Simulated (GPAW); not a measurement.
Two runs for the Al K edge of atom 1 in Al4C3 (R-3m). Run A: GPAW, LDA, full core hole (charged cell), 28-atom cell with 6.7 Å between holes, 3×3×3 k points, dipole transitions, Gaussian full width 0.9 eV up to 4 eV, rising linearly to 3.5 eV at 25 eV. Run B has a fault in its input.

Energy from the lowest empty level; intensity scaled to a mean of 1 over the first 20 eV:

```csv
E (eV),A,B
-2.0,0.00,0.31
-1.4,0.00,0.39
-0.8,0.01,0.47
-0.2,0.11,0.57
0.4,0.53,0.67
1.0,0.93,0.77
1.6,1.08,0.86
2.2,1.24,0.95
2.8,1.16,1.04
3.4,1.22,1.11
4.0,1.44,1.17
4.6,1.69,1.21
5.2,1.75,1.24
5.8,1.17,1.25
6.4,1.13,1.25
7.0,1.29,1.24
7.6,1.25,1.22
8.2,1.13,1.20
8.8,1.08,1.16
9.4,1.07,1.13
10.0,1.03,1.10
10.6,0.92,1.06
11.2,0.79,1.03
11.8,0.69,1.00
12.4,0.68,0.98
13.0,0.73,0.96
13.6,0.81,0.94
14.2,0.88,0.93
14.8,0.95,0.91
15.4,0.98,0.90
16.0,0.97,0.88
16.6,0.91,0.86
17.2,0.84,0.84
17.8,0.78,0.82
18.4,0.71,0.80
19.0,0.66,0.77
19.6,0.62,0.75
20.2,0.59,0.73
20.8,0.57,0.71
21.4,0.57,0.69
22.0,0.58,0.68
22.6,0.59,0.66
23.2,0.60,0.65
23.8,0.60,0.64
24.4,0.59,0.62
25.0,0.57,0.61
25.6,0.55,0.61
26.2,0.53,0.60
26.8,0.52,0.59
27.4,0.50,0.58
28.0,0.49,0.57
```

The database entry behind the starting cell is an old determination (1934), so it need not match the best structure at ambient conditions.

**Question.** What went wrong in run B?

The broadening is far too large. The scaled spectrum changes by 21 % r.m.s. The highest intensity below 16 eV goes from 5.0 eV (1.85) to 6.2 eV (1.25). Other settings could leave a like mark; this is the one that was changed.

What the underlying runs cost (GPAW, LDA, Al4C3, cutoff 430 eV), all on 4 MPI ranks of Arm Neoverse V2, shared host:

| run | atoms | k-mesh | spectrum's k-mesh | empty bands | core hole | wall time |
| --- | --- | --- | --- | --- | --- | --- |
| SCF | 7 | 9×9×9 | – | – | – | 2.3 min |
| core-level spectrum | 28 | 3×3×3 | 3×3×3 | 192 | FCH | 4.3 min |
| core-level spectrum (altered settings) | 28 | 3×3×3 | 3×3×3 | 192 | FCH | 4.3 min |

[Banner, clock and machine lines of the logs are left out without a mark of their own.]

[Logs are printed without paths, hosts, clocks, repeated set-up lines and the standing remarks that a program may print on its own settings, such as how far it seeks lower states.]

[Hosts, paths, dates, database ids (printed as entryN), source tags and the programs' standing remarks are cut or masked in the printed files.]

[Lists of maxima count a maximum above −3 eV only where it reaches 4 % of the highest in the window and stands out from its surroundings by 2 % of it (1.5 % where it reaches 55 %); shoulders and weaker maxima are passed over, and of the rest the first, up to two pre-edge ones and the few strongest are named.]
